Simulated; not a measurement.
# Charge state −2 of Ga_C in C (Fd-3m), part 2 of 2

One charge state (−2) of a substitutional impurity in C (Fd-3m), run in a cell of 128 host atoms with 1 C taken out and 1 Ga put in.

Plane-wave PAW DFT, PBEsol; relaxation and single points of a defect supercell at fixed charge in a uniform background.

So far: The starting structure; Relaxation, PBEsol.

### Step 3. Levels and charges at this geometry

Level of this step: plane-wave PAW DFT, PBEsol; single point of a charged defect supercell on the structure relaxed with PBEsol.

Defect states can disperse in a cell of this size, so the energy is taken again at a 2×2×2 shifted mesh, on the relaxed structure. This run also reports how far each state near the gap is spread, and the spin density at the nuclei.

The sampling is now a 2×2×2 shifted mesh.

qm2_M1.point/input.yaml reads:

```yaml
crystal:
  checkpoint: "../qm2_M1.relax.run"
  host: checkpoint
total_charge: -2
basis:
  ecutwfc: 420
  xc_grid: 2
hamiltonian:
  xc: pbesol
kpoints:
  mp_grid: { grid: [2, 2, 2], shift: [0.5, 0.5, 0.5] }
magnetization:
  spin_polarized: true
  initial_magnetization: 1
  spin_locking: { lock_magnetization: hard }
scf:
  occupations: { method: fermi_dirac, width: 0.01 }
  max_iter: 60
output:
  forces: true
  eigenvalues: true
  charged_corrections:
    epsilon: 5.87
    static_epsilon: 5.87
    defect_position: [0.5, 0.5, 0.5]
  eigenstates: { localisation: true }
  populations: true
  efg: {}
checkpoint:
  read: "../qm2_M1.relax.run"
  write: "../qm2_M1.point.run"
  compress: false
  write_wavefunctions: false
  write_every: 100000
```

Run with:

```bash
$ dft run input.yaml --threads 8 --pin off --max-ram 22609MiB --backend cpu --events-out ev --progress --plain --runs-dir out
```

Numbers of over 12 decimals in the logs are rounded to 6 here.

Log:

```text
[...]
crystal.checkpoint: the structure is that of <dir>, a `relax` run, at its step 7: its result, under pbesol at a charge of -2 e; 128 atoms read, 0 with a starting moment; crystal.structure_sha256 for this input is
[...]
Crystal: 128 atoms, lattice volume = 718.125 Å³
Basis set: ecut = 420 eV, 14163 PW (Γ), exchange–correlation on 144×144×144 points (8 copies of the dense FFT grid, shifted against one another)
Bands: 390, of which v1, the nominal top of the filled ones, is band 262 counted from 1 (261 counted from 0)
Symmetry: 1 space group operations
[...]
k-points: 4 of 8 (time reversal used)
[...]
Starting moments: Σ|m| = 1 μB on 128 of 128 sites; this step starts from the density that it was given
[...]
iter 1 solved again at ethr=9.24e-6 eV; its pass at ethr=3.10e-3 eV (dr2=4.83e-2 eV) is discarded
[...]
SCF iter   8: F=-35029.241007 eV  HF=-35029.241007 eV  |F-HF|=1.82e-10  |Δ(HF+E_count)|=   1.15e-8  Δρ=1.90e-7 (↑1.82e-7 ↓1.90e-7)  dr2=6.94e-10  dr2_m=3.14e-11  M=1.000 μB ∫|m|=1.000 μB  ethr=2.57e-12  ⟨swp⟩=2.0  Hψ=5246  notcnv=0
SCF 1 converged in 8 iterations: F = -35029.241007 eV  dr2 = 6.94e-10
[...]
SCF converged after 8 iterations
Stability checked in part: among states of this total moment the steps that led to this state did not find it unstable. No probe was made; neither looks for a lower state of another moment (fixed_total_moment; see scf.lower_state_search)
Magnetization: 1.0000 μB (262.0000 up, 261.0000 down)
Absolute magnetization: 1.0000 μB (∫|ρ↑−ρ↓|, with the PAW one-centre terms)
[...]
Per-site moments (μB) at R_I (Å): [(0.00303846, 0.635195), (0.00287488, 0.634867), (0.00313496, 0.634104), [... 125 left out ...]
Free energy (F): -35029.241007 eV
[...]
Internal energy: -35029.234452 eV  (E = F + TS)
E sigma→0 (E₀):  -35029.237729 eV
Entropy (-TS):   -0.006555 eV (-0.051 meV/atom)
Fermi energy:    17.979610 (↑ 17.983734, ↓ 16.115928) eV
[...]
--- Forces (eV/Å), atoms counted from 1 ---
  atom   1  C     -0.01362901     0.03640566    -0.01409616
  atom   2  C      0.01795878    -0.04180784     0.01615518
  [... 50 atoms left out ...]
  atom  53  C     -0.20328974     0.09637831     0.07148363
  atom  54  C      0.02390025     0.04534896     0.03193221
  atom  55  C      0.01626138     0.01161405     0.08338185
  [... 5 atoms left out ...]
  atom  61  C     -0.07204461     0.22782974     0.15952214
  [... 16 atoms left out ...]
  atom  78  C     -0.03352370    -0.07142459    -0.03493718
  [... 5 atoms left out ...]
  atom  84  C      0.03092995     0.04593299     0.02068456
  atom  85  Ga     0.02250510     0.04580636     0.03014339
  atom  86  C     -0.07897977    -0.11301195    -0.08219912
  atom  87  C     -0.00186723    -0.01114201    -0.06297486
  [... 5 atoms left out ...]
  atom  93  C      0.04042045     0.00878462     0.04111515
  [... 35 atoms left out ...]
  max |Σ_I F_I| component: 1.61e-6 eV/Å
--- PAW observables at the nuclei: V_zz in 10²¹ V/m², potentials from the cell's mean, atoms counted from 1 ---
  [... 104 lines on atoms farther from the defect left out ...]
  atom  53  C  V_zz =    -0.833210   η = 0.2962   by run symmetry: allowed
            electrostatic potential = -419.680443 V   contact ρ = 859.113277 e/Å³   contact ρ_s (e/Å³): all electrons +0.038965, valence +0.040660
  atom  54  C  V_zz =    -4.370804   η = 0.0043   by run symmetry: allowed
[...]
atom  55  C  V_zz =    -0.809679   η = 0.2694   by run symmetry: allowed
[...]
atom  61  C  V_zz =    -0.819181   η = 0.3235   by run symmetry: allowed
[...]
atom  78  C  V_zz =    -4.382139   η = 0.0083   by run symmetry: allowed
[...]
atom  84  C  V_zz =    -4.370658   η = 0.0040   by run symmetry: allowed
[...]
atom  85  Ga V_zz =    +0.210800   η = 0.3777   by run symmetry: allowed
[...]
atom  86  C  V_zz =    -4.384330   η = 0.0021   by run symmetry: allowed
[...]
atom  87  C  V_zz =    -0.806382   η = 0.3089   by run symmetry: allowed
[...]
atom  93  C  V_zz =    -0.810153   η = 0.2758   by run symmetry: allowed
[...]
--- Charged-cell corrections in eV (Makov–Payne, q = -2.000 e, ε = 5.870) ---
[...]
E_corr1          = +1.582401  (monopole, q²α_M/2εL)
[...]
--- Band table (eV; the first three rows and the last of 8) ---
[...]
[... further k-points left out ...]
--- Löwdin populations: 128 sites ---
  site symbol       q [e]    m [muB]
     0      C      3.9996     0.0074
     1      C      4.0001     0.0075
  [... 50 atoms left out ...]
    52      C      3.9848     0.0060
    53      C      4.2721     0.0030
    54      C      3.9850     0.0059
  [... 5 atoms left out ...]
    60      C      3.9850     0.0059
  [... 16 atoms left out ...]
    77      C      4.2723     0.0029
  [... 5 atoms left out ...]
    83      C      4.2721     0.0030
    84     Ga     12.4026     0.0056
    85      C      4.2716     0.0024
    86      C      3.9847     0.0054
  [... 5 atoms left out ...]
    92      C      3.9849     0.0054
  [... 35 atoms left out ...]
  spilling = 0.003353 (of n_electrons = 523.000000)
```

The job ended after 2.7 min (8 threads of Arm Neoverse V2, shared host; peak memory 9.5 GiB).

Under PBEsol at a 2×2×2 shifted mesh the largest force component on this structure is 0.30 eV/Å, so it isn't at rest in these settings.

States next to the filling edge at the first k-point, on the run's own zero (eigenstates.tsv). The participation number counts the atoms that a state is spread over, of 128; bands count from 0.

| spin | band | energy (eV) | occupation | participation | largest share on | share |
| --- | --- | --- | --- | --- | --- | --- |
| down | 255 | 12.694 | 1.00 | 107.2 | C86 | 0.03 |
| down | 256 | 13.097 | 1.00 | 93.5 | C54 | 0.04 |
| down | 257 | 13.100 | 1.00 | 93.0 | C78 | 0.05 |
| down | 258 | 13.949 | 1.00 | 10.1 | C86 | 0.27 |
| down | 259 | 14.256 | 1.00 | 13.2 | C78 | 0.22 |
| down | 260 | 14.261 | 1.00 | 13.4 | C84 | 0.17 |
| down | 261 | 18.071 | 0.00 | 113.9 | C31 | 0.01 |
| down | 262 | 18.154 | 0.00 | 117.5 | C77 | 0.01 |
| down | 263 | 18.195 | 0.00 | 117.5 | C127 | 0.02 |
| down | 264 | 18.199 | 0.00 | 117.0 | C125 | 0.01 |
| down | 265 | 18.203 | 0.00 | 117.4 | C103 | 0.01 |
| up | 255 | 12.683 | 1.00 | 107.2 | C86 | 0.03 |
| up | 256 | 13.087 | 1.00 | 93.6 | C54 | 0.04 |
| up | 257 | 13.090 | 1.00 | 93.1 | C78 | 0.05 |
| up | 258 | 13.942 | 1.00 | 10.1 | C86 | 0.27 |
| up | 259 | 14.249 | 1.00 | 13.2 | C78 | 0.22 |
| up | 260 | 14.254 | 1.00 | 13.4 | C84 | 0.17 |
| up | 261 | 18.048 | 0.00 | 113.5 | C31 | 0.01 |
| up | 262 | 18.133 | 0.00 | 116.1 | C77 | 0.01 |
| up | 263 | 18.173 | 0.00 | 115.7 | C127 | 0.02 |
| up | 264 | 18.179 | 0.00 | 117.0 | C113 | 0.01 |
| up | 265 | 18.183 | 0.00 | 117.1 | C94 | 0.01 |

Valence electrons by atom (Löwdin), nearest atoms first, with the excess over far atoms of the same element, which can also hold differences between inequivalent host sites (the log counts sites from 0):

| atom | distance from the centre (Å) | electrons | excess |
| --- | --- | --- | --- |
| Ga85 | 0.00 | 12.403 | - |
| C54 | 1.77 | 4.272 | 0.272 |
| C86 | 1.78 | 4.272 | 0.272 |
| C84 | 1.78 | 4.272 | 0.272 |
| C78 | 1.78 | 4.272 | 0.272 |
| C93 | 2.55 | 3.985 | -0.015 |
| C55 | 2.56 | 3.985 | -0.015 |
| C87 | 2.56 | 3.985 | -0.015 |

The atoms' spheres hold 0.36 of the 1 μB, none over 0.01 μB.

Isotropic hyperfine couplings from the contact spin densities (Fermi contact term with core polarisation, no dipolar part), the largest:

| atom | isotope | distance from the centre (Å) | contact spin density (e/Å³) | A (MHz) |
| --- | --- | --- | --- | --- |
| C128 | 13C | 5.82 | 0.139 | 23.2 |
| C43 | 13C | 6.15 | 0.122 | 20.4 |
| C35 | 13C | 4.35 | 0.115 | 19.2 |
| C119 | 13C | 4.36 | 0.112 | 18.7 |
| C33 | 13C | 5.62 | 0.111 | 18.4 |
| C3 | 13C | 5.61 | 0.111 | 18.4 |
| Ga85 | 69Ga | 0.00 | 0.115 | 18.4 |
| C9 | 13C | 5.62 | 0.110 | 18.2 |
| C41 | 13C | 4.35 | 0.110 | 18.2 |
| C11 | 13C | 4.36 | 0.109 | 18.2 |

From the caveats of place-levels on the PBEsol run of this state at a 2×2×2 shifted mesh, each cut to its opening words:

- charge −2 (1 μB): it parts from the run at its places by a charge that spreads by about 2.2 Å along one vector (1.4 Å or more is wide), by its potential at epsilon 5.87, taken [...]
- charge −2 (1 μB): a band-filling correction moves a carrier to the host's band edge, which changes its energy by -1.139 eV
- charge −2 (1 μB): its moments are held at its close (magnetization.spin_locking), by a field of 0.004 eV a Bohr magneton, and its energy and levels are of the state that this [...]

### Step 4. Outcome

| Quantity | Value |
| --- | --- |
| charge | −2 |
| total moment | 1.00 μB, locked in the input |
| energy gained in the first finished relaxation of this state as set up | 16.29 eV, from the randomly displaced start |
| largest displacement from the ideal sites | 0.24 Å |
| neighbours of Ga85 | C 1.78, C 1.78, C 1.78, C 1.78, C 2.56, C 2.56, C 2.56, C 2.56, C 2.56, C 2.56, C 2.56, C 2.56, C 2.56, C 2.56 Å |
| move of Ga85 off its site | 0.00 Å |
| states at the filling edge | filled in part |

In words: At charge −2 the cell relaxes by 16.29 eV from its start (a figure that depends in part on that start) in its first finished relaxation; after the last one (PBEsol) atoms stand up to 0.24 Å from the ideal sites. place-levels (PBEsol) holds charge −2 at 1 μB, and puts (−1/−2) at 4.04 eV (with band filling) above the valence top, with a gap of 4.02 eV. The energy fell by 16.290 eV from the randomly displaced start; against the sites as typed, C86 ends farthest off, by 0.24 Å, once the mean shift is taken out. Against a neutral run at the same places, place-levels reads the difference in charge as wide (2.25 Å where it is widest against the cell, wide from 1.42 Å); the carrier so read can be that of either run. Under PBEsol at a 2×2×2 shifted mesh, some levels at the filling edge are filled in part, under a smearing of 0.01 eV. Under PBEsol at a 2×2×2 shifted mesh, the place-levels run that reads this state adds a band-filling term of -1.14 eV, which it does where it finds carriers beyond a band edge of the host. Under PBEsol the spin or a carrier reads as spread out; as far as it is, those hyperfine couplings shrink as the cell grows and aren't those of a centre alone. Keep in mind: PBEsol makes the gap too small and tends to spread out bound carriers; force components of up to 0.30 eV/Å remain in a run at the final settings.

[Logs are printed without paths, hosts, clocks, repeated set-up lines and the standing remarks that a program may print on its own settings, such as how far it seeks lower states.]

[Hosts, paths, dates, database ids (printed as entryN), source tags and the programs' standing remarks are cut or masked in the printed files.]

[A defect's name tells the site on which it was built; relaxed atoms can leave that site.]

[For some hosts the program warned that the k-mesh of the response run may be too coarse for force constants and the static dielectric constant; such warnings are not shown here.]
